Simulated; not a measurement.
# TiO2 (Pbcn): Ti_i (4-fold void), q = +2, part 2 of 2

How does the lattice of TiO2 (Pbcn) respond to Ti_i (4-fold void) at charge +2, and which states lie at the filling edge? The model is a cell of 96 host atoms with 1 Ti put in.

Plane-wave PAW DFT, r2SCAN; relaxation and single points of a defect supercell at fixed charge in a uniform background.

So far: The starting structure; Geometry, r2SCAN.

## (3) Single point

Level of this step: plane-wave PAW DFT, r2SCAN; single point of a charged defect supercell on the structure relaxed with r2SCAN; PAW set soft_1.

Defect states can disperse in a cell of this size, so the energy is taken again at a 2×2×2 shifted mesh, on the relaxed structure. This run also reports how far each state near the gap is spread, and the spin density at the nuclei.

The sampling is now a 2×2×2 shifted mesh.

qp2_M2.point/input.yaml reads:

```yaml
crystal:
  checkpoint: "../qp2_M2.relax.run"
  host: checkpoint
total_charge: 2
basis:
  ecutwfc: 500
  xc_grid: 2
hamiltonian:
  xc: r2scan
  pseudopotentials: { kind: paw, paw: { folder: soft_1 } }
kpoints:
  mp_grid: { grid: [2, 2, 2], shift: [0.5, 0.5, 0.5] }
magnetization:
  spin_polarized: true
  initial_magnetization: 2
  spin_locking: { lock_magnetization: hard }
scf:
  occupations: { method: fermi_dirac, width: 0.01 }
  max_iter: 60
output:
  forces: true
  eigenvalues: true
  charged_corrections:
    epsilon: [8.12, 6.56, 7.66]
    static_epsilon: [96.87, 32.6, 88.33]
    defect_position: [0.312369, 0.062218, 0.378465]
  eigenstates: { localisation: true }
  populations: true
  efg: {}
checkpoint:
  read: "../qp2_M2.relax.run"
  write: "../qp2_M2.point.run"
  compress: false
  write_wavefunctions: false
  write_every: 100000
```

On the command line:

```console
dft run input.yaml --threads 5 --pin off --max-ram 37683MiB --backend cuda --events-out ev --progress --plain --runs-dir out
```

Numbers of over 12 decimals in the logs are rounded to 6 here.

Output:

```text
[...]
crystal.checkpoint: the structure is that of <dir>, a `relax` run, at its step 8: its result, under r2scan at a charge of 2 e; 97 atoms read, 0 with a starting moment; crystal.structure_sha256 for this input is
[...]
concurrent solve slots: 4 of 5 are kept, ahead of what memory takes: no pass of the eigensolver takes more rounds on 4
[...]
GPU FFT provider: cuFFT
GPU libraries: cuBLAS 13.8.2, cuFFT 12.4.0, cuSOLVER 12.3.4
Crystal: 97 atoms, lattice volume = 981.528 Å³
Basis set: ecut = 500 eV, 24899 PW (Γ), exchange–correlation on 144×162×144 points (8 copies of the dense FFT grid, shifted against one another)
Bands: 487, of which v1, the nominal top of the filled ones, is band 389 counted from 1 (388 counted from 0)
Symmetry: 1 space group operations
[...]
k-points: 4 of 8 (time reversal used)
[...]
Stability of the state it starts from, as read at its close in the collinear treatment: not read, because the mixer in use, unlike msr1, does not test its closes by its own steps (another_mixer); its run was given moments
Starting moments: Σ|m| = 2 μB on 97 of 97 sites; this step starts from the density that it was given
[...]
GPU buffer pool allocated for 419904 grid points (all kernels)
[...]
SCF iter   9: F=-119210.887160 eV  HF=-119210.887160 eV  |F-HF|=1.65e-8  |Δ(HF+E_count)|=   3.68e-8  Δρ=1.36e-6 (↑1.36e-6 ↓1.29e-6)  dr2=4.06e-8  dr2_τ=6.62e-10  dr2_m=3.97e-10  M=2.000 μB ∫|m|=2.267 μB  ethr=1.29e-11  ⟨swp⟩=3.8  Hψ=9738  notcnv=0
SCF 1 converged in 9 iterations: F = -119210.887160 eV  dr2 = 4.06e-8
[...]
this state was not tested for a lower state beside it, because the mixer in use, unlike msr1, does not test its closes by its own steps (another_mixer; see scf.mixing.algorithm and scf.lower_state_search)
SCF converged after 9 iterations
Magnetization: 2.0000 μB (390.0000 up, 388.0000 down)
Absolute magnetization: 2.2705 μB (∫|ρ↑−ρ↓|, with the PAW one-centre terms)
[...]
Per-site moments (μB) at R_I (Å): [(0.018509, 0.762585), (0.00519806, 0.768268), (0.104097, 0.773418), [... 94 left out ...]
Free energy (F): -119210.887160 eV
[...]
Internal energy: -119210.887160 eV  (E = F + TS)
E sigma→0 (E₀):  -119210.887160 eV
Fermi energy:    11.718673 (↑ 11.803919, ↓ 10.271402) eV
[...]
--- Forces (eV/Å), atoms counted from 1 ---
  atom   1  Ti    -0.00914150    -0.01061922    -0.00005528
  atom   2  Ti     0.00946304    -0.00498966     0.00000075
  [... 6 atoms left out ...]
  atom   9  O      0.00953885     0.00328660    -0.00362545
  atom  10  O      0.00272437     0.00039042    -0.01377399
  [... 1 atom left out ...]
  atom  12  O     -0.00097161     0.00376677    -0.00047088
  [... 2 atoms left out ...]
  atom  15  Ti    -0.00214593    -0.00609381    -0.02636572
  [... 7 atoms left out ...]
  atom  23  O      0.00782198    -0.01051700     0.00304287
  [... 1 atom left out ...]
  atom  25  Ti     0.01124459     0.00007666    -0.00913159
  [... 4 atoms left out ...]
  atom  30  O     -0.00315504     0.00380206     0.02895293
  atom  31  O      0.00799519    -0.00088759    -0.00841790
  [... 20 atoms left out ...]
  atom  52  Ti    -0.03094832     0.02387342     0.00678087
  [... 44 atoms left out ...]
  atom  97  Ti    -0.01201798    -0.01412879     0.00785554
  max |Σ_I F_I| component: 4.90e-3 eV/Å
--- PAW observables at the nuclei: V_zz in 10²¹ V/m², potentials from the cell's mean, atoms counted from 1 ---
  [... 16 lines on atoms farther from the defect left out ...]
  atom   9  O  V_zz =    +2.876615   η = 0.3436   by run symmetry: allowed
            electrostatic potential = -625.128020 V   contact ρ = 2155.709118 e/Å³   contact ρ_s (e/Å³): all electrons -0.003737, valence -0.004343
  atom  10  O  V_zz =    -3.625929   η = 0.2199   by run symmetry: allowed
[...]
atom  12  O  V_zz =    +2.892950   η = 0.3485   by run symmetry: allowed
[...]
atom  15  Ti V_zz =    +1.743659   η = 0.9316   by run symmetry: allowed
[...]
atom  23  O  V_zz =    -3.615772   η = 0.2412   by run symmetry: allowed
[...]
atom  25  Ti V_zz =    -1.047688   η = 0.7021   by run symmetry: allowed
[...]
atom  30  O  V_zz =    -3.478053   η = 0.4999   by run symmetry: allowed
[...]
atom  31  O  V_zz =    -3.484499   η = 0.4975   by run symmetry: allowed
[...]
atom  52  Ti V_zz =    -3.215353   η = 0.8048   by run symmetry: allowed
[...]
atom  97  Ti V_zz =    -4.144946   η = 0.1148   by run symmetry: allowed
[...]
F Makov-Payne    = n/a  (the rows are of the electrons' constant alone; dft place-levels tells what screens the charge)
[...]
--- Band table (eV; the first three rows and the last of 8) ---
[...]
[... further k-points left out ...]
--- Löwdin populations: 97 sites ---
  site symbol       q [e]    m [muB]
     0     Ti     10.5009     0.0317
     1     Ti     10.4871     0.0081
  [... 6 atoms left out ...]
     8      O      6.7500     0.0003
     9      O      6.7526    -0.0005
  [... 1 atom left out ...]
    11      O      6.7512     0.0008
  [... 2 atoms left out ...]
    14     Ti     10.5310     0.1477
  [... 7 atoms left out ...]
    22      O      6.7528    -0.0000
  [... 1 atom left out ...]
    24     Ti     10.6260     0.4688
  [... 4 atoms left out ...]
    29      O      6.7336    -0.0080
    30      O      6.7330    -0.0082
  [... 20 atoms left out ...]
    51     Ti     10.5614     0.1394
  [... 44 atoms left out ...]
    96     Ti     10.8120     0.5925
  spilling = 0.003182 (of n_electrons = 778.000000)
```

The job ended after 31 s (1 × NVIDIA H100 80GB HBM3 with 5 threads of AMD EPYC 7R13 (Zen 3), shared host; peak memory 3.6 GiB).

Reading the cycles: dr2 is the Hartree energy of the density residual (eV), the measure of convergence; HF is the Harris–Foulkes estimate of the energy, which meets the free energy F at convergence.

Under r2SCAN at a 2×2×2 shifted mesh the largest force component on this structure is 0.04 eV/Å.

From eigenstates.tsv, first k-point; energies on the run's zero. The participation number counts the atoms that a state is spread over, of 97; bands count from 0.

| spin | band | energy (eV) | occupation | participation | largest share on | share |
| --- | --- | --- | --- | --- | --- | --- |
| down | 382 | 8.569 | 1.00 | 42.7 | O5 | 0.05 |
| down | 383 | 8.580 | 1.00 | 43.4 | O45 | 0.06 |
| down | 384 | 8.592 | 1.00 | 49.1 | O47 | 0.04 |
| down | 385 | 8.634 | 1.00 | 40.8 | O84 | 0.05 |
| down | 386 | 8.653 | 1.00 | 33.7 | O6 | 0.06 |
| down | 387 | 8.715 | 1.00 | 50.3 | O83 | 0.04 |
| down | 388 | 11.823 | 0.00 | 20.4 | Ti97 | 0.13 |
| down | 389 | 12.039 | 0.00 | 41.0 | Ti73 | 0.04 |
| down | 390 | 12.062 | 0.00 | 34.7 | Ti73 | 0.06 |
| down | 391 | 12.087 | 0.00 | 35.4 | Ti28 | 0.05 |
| down | 392 | 12.101 | 0.00 | 35.4 | Ti63 | 0.06 |
| up | 384 | 8.591 | 1.00 | 48.9 | O47 | 0.04 |
| up | 385 | 8.633 | 1.00 | 40.1 | O84 | 0.05 |
| up | 386 | 8.653 | 1.00 | 33.8 | O6 | 0.06 |
| up | 387 | 8.714 | 1.00 | 50.5 | O83 | 0.04 |
| up | 388 | 11.172 | 1.00 | 8.2 | Ti97 | 0.24 |
| up | 389 | 11.594 | 1.00 | 12.5 | Ti97 | 0.19 |
| up | 390 | 11.994 | 0.00 | 35.9 | Ti25 | 0.07 |
| up | 391 | 12.026 | 0.00 | 30.9 | Ti15 | 0.08 |
| up | 392 | 12.042 | 0.00 | 35.8 | Ti73 | 0.08 |
| up | 393 | 12.065 | 0.00 | 35.8 | Ti62 | 0.06 |
| up | 394 | 12.070 | 0.00 | 39.5 | Ti74 | 0.05 |

Under r2SCAN at the first k-point of a 2×2×2 shifted mesh, the highest filled state is spin up, spread over 12 of 97 atoms, and the lowest empty one, 0.23 eV above it, is spin down, spread over 20 of 97 atoms.

Löwdin populations of the atoms near the centre, and their excess over far atoms of the same element, which can also hold differences between inequivalent host sites (the log counts sites from 0):

| atom | distance from the centre (Å) | electrons | excess |
| --- | --- | --- | --- |
| Ti97 | 0.58 | 10.812 | 0.322 |
| O23 | 1.65 | 6.753 | 0.059 |
| O9 | 1.67 | 6.750 | 0.057 |
| O31 | 1.74 | 6.733 | 0.040 |
| Ti52 | 2.04 | 10.561 | 0.071 |
| O12 | 2.24 | 6.751 | 0.058 |
| O10 | 2.38 | 6.753 | 0.059 |
| O30 | 2.39 | 6.734 | 0.040 |

The largest moments in the atoms' spheres: Ti97 0.38, Ti25 0.31, Ti3 0.10, Ti15 0.09, Ti52 0.09, Ti4 0.08 μB.

Contact couplings A = (2/3) μ0 ge μB gN μN ρs / (2S h), for each element's most abundant magnetic isotope:

| atom | isotope | distance from the centre (Å) | contact spin density (e/Å³) | A (MHz) |
| --- | --- | --- | --- | --- |
| Ti97 | 47Ti | 0.58 | -0.505 | 9.4 |
| Ti25 | 47Ti | 2.83 | -0.433 | 8.1 |
| Ti3 | 47Ti | 2.90 | -0.147 | 2.8 |
| Ti52 | 47Ti | 2.04 | -0.141 | 2.6 |
| Ti4 | 47Ti | 3.16 | -0.135 | 2.5 |
| Ti15 | 47Ti | 2.85 | -0.133 | 2.5 |
| O78 | 17O | 3.17 | 0.0429 | -1.9 |
| O79 | 17O | 4.21 | 0.0421 | -1.9 |
| O42 | 17O | 4.65 | 0.0257 | -1.2 |
| O43 | 17O | 4.27 | 0.0248 | -1.1 |

From the caveats of place-levels on the r2SCAN run of this state at a 2×2×2 shifted mesh, each cut to its opening words:

- charge +2 (2 μB): it parts from the run at its places by a charge that spreads by about 3.2 Å along one vector (1.6 Å or more is wide), by its potential at epsilon [8.12, 6.56, [...]
- charge +2 (2 μB): its displacements don't fall off away from the defect: farther atoms stand 0.018 Å off the host's places
- charge +2 (2 μB): flagged: stability check not made

## (4) What came out

| Quantity | Value |
| --- | --- |
| charge | +2 |
| total moment | 2.00 μB, locked in the input |
| energy over the lowest state of this charge, uncorrected | 0.14 eV |
| energy gained in the first finished relaxation of this state as set up | 12.55 eV, from the start as set up |
| largest displacement from the places given at the start | 0.58 Å |
| neighbours of Ti97 | O 1.93, O 1.93, O 1.97, O 1.98, O 1.98, O 1.98 Å |
| correction by place-levels, image charge and alignment (r2SCAN) | 0.62 eV |
| highest filled state at the first k-point | spin up, spread over 12 of 97 atoms |
| lowest empty state at the first k-point | 0.23 eV above it, spin down, spread over 20 of 97 atoms |
| largest moment in an atom's sphere | 0.38 μB on Ti97 |
| largest contact hyperfine coupling | 9.4 MHz (47Ti, Ti97) |

What this shows: At charge +2 the cell relaxes by 12.55 eV from its start (a figure that depends in part on that start) in its first finished relaxation; after the last one (r2SCAN) atoms stand up to 0.58 Å from the places given at the start; at the first k-point the highest filled state is spread over 12 of 97 atoms and the lowest empty one lies 0.23 eV above it. place-levels (r2SCAN) holds charge +2 at 0 μB (lowest) and 2 μB (0.15 eV over the lowest), and puts (+3/+2) at 2.70 eV and (+2/+1) at 2.96 eV above the valence top, with a gap of 3.05 eV. Another run of this charge, with another spin or start, lies 0.14 eV lower under r2SCAN at a 2×2×2 shifted mesh, a margin that sampling or further relaxation can turn. The energy fell by 12.548 eV from the randomly displaced start; against the sites as typed, Ti97 ends farthest off, by 0.58 Å, once the mean shift is taken out. Limits: r2SCAN makes the gap too small and tends to spread out bound carriers.

[Logs are printed without paths, hosts, clocks, repeated set-up lines and the standing remarks that a program may print on its own settings, such as how far it seeks lower states.]

[Hosts, paths, dates, database ids (printed as entryN), source tags and the programs' standing remarks are cut or masked in the printed files.]

[A defect's name tells the site on which it was built; relaxed atoms can leave that site.]

[For some hosts the program warned that the k-mesh of the response run may be too coarse for force constants and the static dielectric constant; such warnings are not shown here.]
